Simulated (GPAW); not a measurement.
# Magnetic state of K2NiF4 from several starts, part 2 of 2

Wanted: the moments of K2NiF4 and the energy of each order that was tried.

GPAW 26.7.0; PBE with U = 6 eV on Ni d; plane waves with GPAW's PAW setups, scalar-relativistic.

So far. Step 2 (Run 1 (ferro +)): After 12 cycles the largest moment stands at 1.85 μB.

### Step 3. Run 2 (antiferro q=(0,1/2,0) +-)

Another pattern of signs weighs the neighbour shells otherwise.

The cell is doubled to 14 atoms to hold this order. Its mesh is chosen so that both cells sample the same points.

Contents of order2.py:

```python
import json
import numpy as np
from ase import Atoms
from ase.parallel import paropen, parprint
from gpaw import GPAW

atoms = Atoms(['K', 'K', 'K', 'K', 'Ni', 'Ni', 'F', 'F', 'F', 'F', 'F', 'F', 'F', 'F'],
    cell=[[-2.003, 2.003, 6.538],
         [4.006, -4.006, 13.076],
         [2.003, 2.003, -6.538]],
    scaled_positions=[[0.352, 0.176, 0.0],
         [0.352, 0.676, 0.0],
         [0.648, 0.324, 0.0],
         [0.648, 0.824, 0.0],
         [0.0, 0.0, 0.0],
         [0.0, 0.5, 0.0],
         [0.151, 0.0755, 0.0],
         [0.151, 0.5755, 0.0],
         [0.849, 0.4245, 0.0],
         [0.849, 0.9245, 0.0],
         [0.0, 0.25, 0.5],
         [0.0, 0.75, 0.5],
         [0.5, 0.0, 0.5],
         [0.5, 0.5, 0.5]],
    pbc=True,
    magmoms=[0.0, 0.0, 0.0, 0.0, 2.0, -2.0, 0.0, 0.0, 0.0, 0.0, 0.0, 0.0, 0.0, 0.0])
atoms.calc = GPAW(mode={'name': 'pw', 'ecut': 700},
    xc='PBE',
    kpts={'size': (8, 4, 8), 'gamma': True},
    occupations={'name': 'fermi-dirac', 'width': 0.05},
    convergence={'density': 1e-05, 'energy': 1e-05},
    maxiter=200,
    setups={'Ni': ':d,6.0'},
    symmetry={'tolerance': 1e-4},
    txt='order2.txt')
e = atoms.get_potential_energy(force_consistent=True)
res = {'free_energy': e, 'energy_sigma0': atoms.get_potential_energy(), 'fermi_energy': atoms.calc.get_fermi_level()}
res['moments'] = atoms.get_magnetic_moments().tolist()
res['total'] = atoms.get_magnetic_moment()
parprint('site moments (muB):', np.round(res['moments'], 3))
parprint(f"total moment: {res['total']:.3f} muB")
parprint(f'free energy: {e:.6f} eV')
atoms.calc.write('order2.gpw')
with paropen('results.json', 'w') as f:
    json.dump(res, f)
```

Run with:

```sh
$ OMP_NUM_THREADS=1 mpirun -n 8 gpaw python order2.py > order2.log
```

Log:

```text
UserWarning: The angles between your unit-cell vectors are 147.3, 147.3 and 46.9 degrees.  Results may be wrong!  Please Niggli-reduce your unit-cell so that the angles are closer to 90 degrees:

  from ase.build import niggli_reduce
  niggli_reduce(atoms)

UserWarning: The angles between your unit-cell vectors are 147.3, 147.3 and 46.9 degrees.  Results may be wrong!  Please Niggli-reduce your unit-cell so that the angles are closer to 90 degrees:

  from ase.build import niggli_reduce
  niggli_reduce(atoms)

UserWarning: The angles between your unit-cell vectors are 147.3, 147.3 and 46.9 degrees.  Results may be wrong!  Please Niggli-reduce your unit-cell so that the angles are closer to 90 degrees:

  from ase.build import niggli_reduce
  niggli_reduce(atoms)

UserWarning: The angles between your unit-cell vectors are 147.3, 147.3 and 46.9 degrees.  Results may be wrong!  Please Niggli-reduce your unit-cell so that the angles are closer to 90 degrees:

  from ase.build import niggli_reduce
  niggli_reduce(atoms)

UserWarning: The angles between your unit-cell vectors are 147.3, 147.3 and 46.9 degrees.  Results may be wrong!  Please Niggli-reduce your unit-cell so that the angles are closer to 90 degrees:

  from ase.build import niggli_reduce
  niggli_reduce(atoms)

UserWarning: The angles between your unit-cell vectors are 147.3, 147.3 and 46.9 degrees.  Results may be wrong!  Please Niggli-reduce your unit-cell so that the angles are closer to 90 degrees:

  from ase.build import niggli_reduce
  niggli_reduce(atoms)

UserWarning: The angles between your unit-cell vectors are 147.3, 147.3 and 46.9 degrees.  Results may be wrong!  Please Niggli-reduce your unit-cell so that the angles are closer to 90 degrees:

  from ase.build import niggli_reduce
  niggli_reduce(atoms)

UserWarning: The angles between your unit-cell vectors are 147.3, 147.3 and 46.9 degrees.  Results may be wrong!  Please Niggli-reduce your unit-cell so that the angles are closer to 90 degrees:

  from ase.build import niggli_reduce
  niggli_reduce(atoms)

site moments (muB): [ 0.    -0.    -0.     0.     1.837 -1.837  0.022 -0.022 -0.022  0.022
  0.     0.     0.036 -0.036]
total moment: -0.000 muB
free energy: -65.356711 eV

--- order2.txt ---
Input parameters:
  mode=PW(ecut=700),
  convergence={'density': 1e-05, 'energy': 1e-05},
  kpts=MonkhorstPack(size=(8, 4, 8), gamma=True),
  maxiter=200,
  occupations=Occupations(name='fermi-dirac', width=0.05),
  setups={'Ni': ':d,6.0'},
  symmetry=Symmetry(tolerance=0.0001),
  xc=XC(name='PBE')

Diagonalizing LCAO Hamiltonian
Converting LCAO to pw mode

            F

            K

        F
            K

        K

            F
             F
            Ni   F
        K

        F
          F
        Ni   F

Atoms  # Å, Bohr magnetons
|    | symbol |         x |         y |         z |    initial magnetic moments |
|----|--------|-----------|-----------|-----------|-----------------------------|
|  0 |      K | -0.000000 |  0.000000 |  4.602752 | ( 0.0000,  0.0000,  0.0000) |
|  1 |      K |  2.003000 | -2.003000 | 11.140752 | ( 0.0000,  0.0000,  0.0000) |
|  2 |      K | -0.000000 |  0.000000 |  8.473248 | ( 0.0000,  0.0000,  0.0000) |
|  3 |      K |  2.003000 | -2.003000 | 15.011248 | ( 0.0000,  0.0000,  0.0000) |
|  4 |     Ni |  0.000000 |  0.000000 |  0.000000 | ( 0.0000,  0.0000,  2.0000) |
|  5 |     Ni |  2.003000 | -2.003000 |  6.538000 | ( 0.0000,  0.0000, -2.0000) |
|  6 |      F | -0.000000 |  0.000000 |  1.974476 | ( 0.0000,  0.0000,  0.0000) |
|  7 |      F |  2.003000 | -2.003000 |  8.512476 | ( 0.0000,  0.0000,  0.0000) |
|  8 |      F |  0.000000 | -0.000000 | 11.101524 | ( 0.0000,  0.0000,  0.0000) |
|  9 |      F |  2.003000 | -2.003000 | 17.639524 | ( 0.0000,  0.0000,  0.0000) |
| 10 |      F |  2.003000 |  0.000000 |  0.000000 | ( 0.0000,  0.0000,  0.0000) |
| 11 |      F |  4.006000 | -2.003000 |  6.538000 | ( 0.0000,  0.0000,  0.0000) |
| 12 |      F |  0.000000 |  2.003000 |  0.000000 | ( 0.0000,  0.0000,  0.0000) |
| 13 |      F |  2.003000 |  0.000000 |  6.538000 | ( 0.0000,  0.0000,  0.0000) |

Unit cell  # Å
| periodic |         x |         y |         z |   lengths |     angles |
|----------|-----------|-----------|-----------|-----------|------------|
|      yes | -2.003000 |  2.003000 |  6.538000 |  7.125269 | 147.346811 |
|      yes |  4.006000 | -4.006000 | 13.076000 | 14.250539 | 147.346811 |
|      yes |  2.003000 |  2.003000 | -6.538000 |  7.125269 |  46.850545 |

Number of symmetries: 2

BZ-sampling:
  Number of BZ points: 256
  Number of IBZ points: 132

  Monkhorst-Pack size: [8, 4, 8]
  Monkhorst-Pack shift: [0.0625, 0.125, 0.0625]

Plane wave coefficients: 8879
Cutoff: 700.0 eV

Spin-components: 2 (collinear spins)
Bands:           76
Projectors:      72
Spin-degeneracy: 1
Datatype:        complex128

Parallelization:
  kpt:    8
  domain: 1
  band:   1

Density:
  Valence electrons: 124.0
  Components: 2
  Grid points: [45 90 45]
  Charge: 0.0  # |e|

Potential:
  Grid points: [45 90 45]

[... setups left out ...]
Reference energy: -169977.656050  # eV

eigensolver:
  PPCG
  Converge bands: occupied
  niter=2

density mixing:
  MSR1-Mixer
  Pratt-step length: 0.05
  Maximum mixing coefficient: 0.75
  Old densities: 10
  SVD Regularization: 0.005
  Good broyden scale: 1.0
  Trust region scale: 1.0
  Backstep threshold: 4.0
  History deletion threshold: 6.0
  Fourier metric: weight=20.0, sigma=0.015

occupation numbers:
  Fermi-Dirac:
    width: 0.0500  # eV

poisson solver:
  ecut: 5600.0  # eV

xc functional:
  name: PBE with 2 nearest neighbor stencil

convergence criteria:
- Maximum integral of absolute [dens]ity change: 1e-05 electrons / valence electron
- Maximum [total energy] change in last 3 cyles: 1e-05 eV / valence electron
- Maximum integral of absolute [eigenst]ate change: 4e-08 eV^2 / valence electron
maximum number of iterations: 200

SCF iterations
|iter     |      energy | eigst |  dens |  magmom |
|---------|-------------|-------|-------|---------|
|iter:   1|       0s |  -61.661725 | +0.34 |       |  +0.0000|
|iter:   2|     107s |  -61.516830 | -0.94 | -1.17 |  -0.0000|
|iter:   3|     213s |  -63.905437 | -0.26 | -1.21 |  +0.0000|
|iter:   4|     319s |  -65.004356 | -1.42 | -1.65 |  +0.0000|
|iter:   5|     425s |  -65.336025 | -1.96 | -1.99 |  +0.0000|
|iter:   6|     531s |  -65.355042 | -3.10 | -2.53 |  +0.0000|
|iter:   7|     640s |  -65.356388 | -3.98 | -2.95 |  +0.0000|
|iter:   8|     749s |  -65.356700 | -4.49 | -3.28 |  +0.0000|
|iter:   9|     857s |  -65.356710c| -5.61 | -4.01 |  -0.0000|
|iter:  10|     963s |  -65.356711c| -6.40 | -4.42 |  +0.0000|
|iter:  11|    1070s |  -65.356711c| -7.04 | -4.71 |  +0.0000|
|iter:  12|    1123s |  -65.356711c| -7.61c| -5.28c|  -0.0000|

Converged in 12 steps
Energy contributions relative to reference atoms: (reference = -169977.656050)

Energy contributions:
  Kinetic:         120.622165
  Coulomb:        -102.184077
  Zero:             -1.463087
  External:          0.000000
  Xc:              -82.331711
  Entropy:          -0.000000
  Spinorbit:         0.000000
  ----------------------------
  Free energy:     -65.356711
  Extrapolated:    -65.356711

dipole moment: (-34.580068, -34.582215, -17.561709)  # |e|*Ang

Total magnetic moment: (0.000000, 0.000000, -0.000000)

Local magnetic moments
|        x |        y |         z |
|----------|----------|-----------|
| 0.000000 | 0.000000 |  0.000400 |  # K    0
| 0.000000 | 0.000000 | -0.000400 |  # K    1
| 0.000000 | 0.000000 | -0.000400 |  # K    2
| 0.000000 | 0.000000 |  0.000400 |  # K    3
| 0.000000 | 0.000000 |  1.836705 |  # Ni   4
| 0.000000 | 0.000000 | -1.836705 |  # Ni   5
| 0.000000 | 0.000000 |  0.022088 |  # F    6
| 0.000000 | 0.000000 | -0.022088 |  # F    7
| 0.000000 | 0.000000 | -0.022088 |  # F    8
| 0.000000 | 0.000000 |  0.022088 |  # F    9
| 0.000000 | 0.000000 |  0.000000 |  # F   10
| 0.000000 | 0.000000 |  0.000000 |  # F   11
| 0.000000 | 0.000000 |  0.036103 |  # F   12
| 0.000000 | 0.000000 | -0.036103 |  # F   13

Fermi level: 2.936
Eigenvalues  # (at kpt = [0.000, 0.000, 0.000])
| band index |      eig [eV] | occ [0-1] |      eig [eV] | occ [0-1] |
|------------|---------------|-----------|---------------|-----------|
|          0 |       -61.243 |     1.000 |       -61.243 |     1.000 |
|        ... |               |           |               |           |
|         54 |        -0.079 |     1.000 |        -0.079 |     1.000 |
|         55 |         0.022 |     1.000 |         0.022 |     1.000 |
|         56 |         0.101 |     1.000 |         0.101 |     1.000 |
|         57 |         0.108 |     1.000 |         0.108 |     1.000 |
|         58 |         0.364 |     1.000 |         0.364 |     1.000 |
|         59 |         0.520 |     1.000 |         0.520 |     1.000 |
|         60 |         0.576 |     1.000 |         0.576 |     1.000 |
|         61 |         0.635 |     1.000 |         0.635 |     1.000 |
|         62 |         6.511 |     0.000 |         6.511 |     0.000 |
|         63 |         6.839 |     0.000 |         6.839 |     0.000 |
|         64 |         7.371 |     0.000 |         7.371 |     0.000 |
|         65 |         9.265 |     0.000 |         9.265 |     0.000 |
|         66 |         9.415 |     0.000 |         9.415 |     0.000 |
|         67 |         9.956 |     0.000 |         9.956 |     0.000 |
|         68 |        10.342 |     0.000 |        10.342 |     0.000 |
|         69 |        10.440 |     0.000 |        10.440 |     0.000 |
|        ... |               |           |               |           |
|         75 |        13.302 |     0.000 |        13.302 |     0.000 |

Gap: 5.177 eV
Transition (v -> c):
  (s=1, k=63, n=61, [0.25, 0.00, 0.25]) -> (s=1, k=0, n=62, [0.00, 0.00, 0.00])
Direct/indirect transitions are different
Direct gap: 5.876 eV
Transition at: (s=1, k=0, n=61, [0.00, 0.00, 0.00])
```

It took 21 min on 8 MPI ranks of Arm Neoverse V1, shared host; peak memory 8.6 GiB.

Spin moment in the augmentation sphere by atom:

```
atom  spin moment in the augmentation sphere (μB)
  K1                                         0.00
  K2                                         0.00
  K3                                         0.00
  K4                                         0.00
 Ni5                                         1.84
 Ni6                                        -1.84
  F7                                         0.02
  F8                                        -0.02
  F9                                        -0.02
 F10                                         0.02
 F11                                         0.00
 F12                                         0.00
 F13                                         0.04
 F14                                        -0.04
```

Numbers from this step:

```
magnetization : 0 μB
final state   : antiferromagnetic
```

It lies 18.5 meV a seeded atom under the first start, and its largest moment is 1.84 μB against 1.85 μB.

### Step 4. Start 3: no spin polarisation

This run holds no moments, which gives a state to set the others against.

Contents of nospin.py:

```python
import json
import numpy as np
from ase import Atoms
from ase.parallel import paropen, parprint
from gpaw import GPAW

atoms = Atoms(['K', 'K', 'Ni', 'F', 'F', 'F', 'F'],
    cell=[[-2.003, 2.003, 6.538],
         [2.003, -2.003, 6.538],
         [2.003, 2.003, -6.538]],
    scaled_positions=[[0.352, 0.352, 0.0],
         [0.648, 0.648, 0.0],
         [0.0, 0.0, 0.0],
         [0.151, 0.151, 0.0],
         [0.849, 0.849, 0.0],
         [0.0, 0.5, 0.5],
         [0.5, 0.0, 0.5]],
    pbc=True)
atoms.calc = GPAW(mode={'name': 'pw', 'ecut': 700},
    xc='PBE',
    kpts={'size': (8, 8, 8), 'gamma': True},
    occupations={'name': 'fermi-dirac', 'width': 0.05},
    convergence={'density': 1e-05, 'energy': 1e-05},
    maxiter=200,
    setups={'Ni': ':d,6.0'},
    symmetry={'tolerance': 1e-4},
    txt='nospin.txt')
e = atoms.get_potential_energy(force_consistent=True)
res = {'free_energy': e, 'energy_sigma0': atoms.get_potential_energy(), 'fermi_energy': atoms.calc.get_fermi_level()}
parprint(f'free energy: {e:.6f} eV')
atoms.calc.write('nospin.gpw')
with paropen('results.json', 'w') as f:
    json.dump(res, f)
```

Run with:

```sh
$ OMP_NUM_THREADS=1 mpirun -n 8 gpaw python nospin.py > nospin.log
```

Log:

```text
UserWarning: The angles between your unit-cell vectors are 147.3, 147.3 and 46.9 degrees.  Results may be wrong!  Please Niggli-reduce your unit-cell so that the angles are closer to 90 degrees:

  from ase.build import niggli_reduce
  niggli_reduce(atoms)

[...]
|         26 |        -0.013 |     2.000 |
[...]
|         34 |        10.243 |     0.000 |
|         35 |        11.807 |     0.000 |
|         36 |        13.280 |     0.000 |
|         37 |        13.280 |     0.000 |

Gap: 0.607 eV
Transition (v -> c):
  (s=0, k=54, n=30, [0.50, 0.50, 0.00]) -> (s=0, k=0, n=31, [0.00, 0.00, 0.00])
Direct/indirect transitions are different
Direct gap: 1.347 eV
Transition at: (s=0, k=14, n=30, [0.25, 0.25, 0.25])

[key lines of the parts left out:]
Free energy:     -30.103513
Converged in 14 steps
dipole moment: (-30.548180, -30.548180, 34.618541)  # |e|*Ang
Fermi level: 4.285
```

It took 89 s on 8 MPI ranks; peak memory 2.8 GiB; 12 min of CPU time.

This step gave:

| Quantity | Value |
| --- | --- |
| final state | non-magnetic (no spin polarisation) |

It lies 2556 meV a seeded atom over the first start.

### Step 5. Ranking

These are free energies at a smearing of 0.05 eV, so its entropy term is in the differences. They are divided by the number of seeded atoms, so that cells of unlike size compare. Wavevectors q in the names are fractions of the reciprocal vectors of the first run's cell.

Orders:

```csv
start,final state,typed order kept,energy over the lowest (meV a seeded atom),largest site moment (μB),net moment (μB a primitive cell),mesh matched,CPU time (s)
ferro +,ferromagnetic,yes,18.46,1.851,2,yes,1194
"antiferro q=(0,1/2,0) +-",antiferromagnetic,yes,0,1.837,0,yes,10260
no spin polarisation,non-magnetic,-,2575,0,0,yes,709.9
```

### Step 6. Summary of results

| Item | Value |
| --- | --- |
| lowest state found | antiferromagnetic (typed antiferro q=(0,1/2,0) +-) |
| largest site moment | 1.84 μB |
| next state | ferromagnetic, 18.5 meV a seeded atom higher |
| run without spin seeds, over the lowest | 2575 meV a seeded atom |

**Reading.** The lowest state found is antiferromagnetic, reached from the start antiferro q=(0,1/2,0) +-, with moments up to 1.84 μB. The next state costs 18 meV a seeded atom. Only 3 starts are shown; other collinear patterns, canted and longer-period orders are not.

[Logs and program files are shortened in this print: banners, set-up blocks, solver, clock and traceback lines can be left out without a mark of their own.]

[Logs are printed without paths, hosts, clocks, repeated set-up lines and the standing remarks that a program may print on its own settings, such as how far it seeks lower states.]

[Hosts, paths, dates, database ids (printed as entryN), source tags and the programs' standing remarks are cut or masked in the printed files.]

[Where a cell is said to come from a database of computed structures, the database is the Materials Project.]
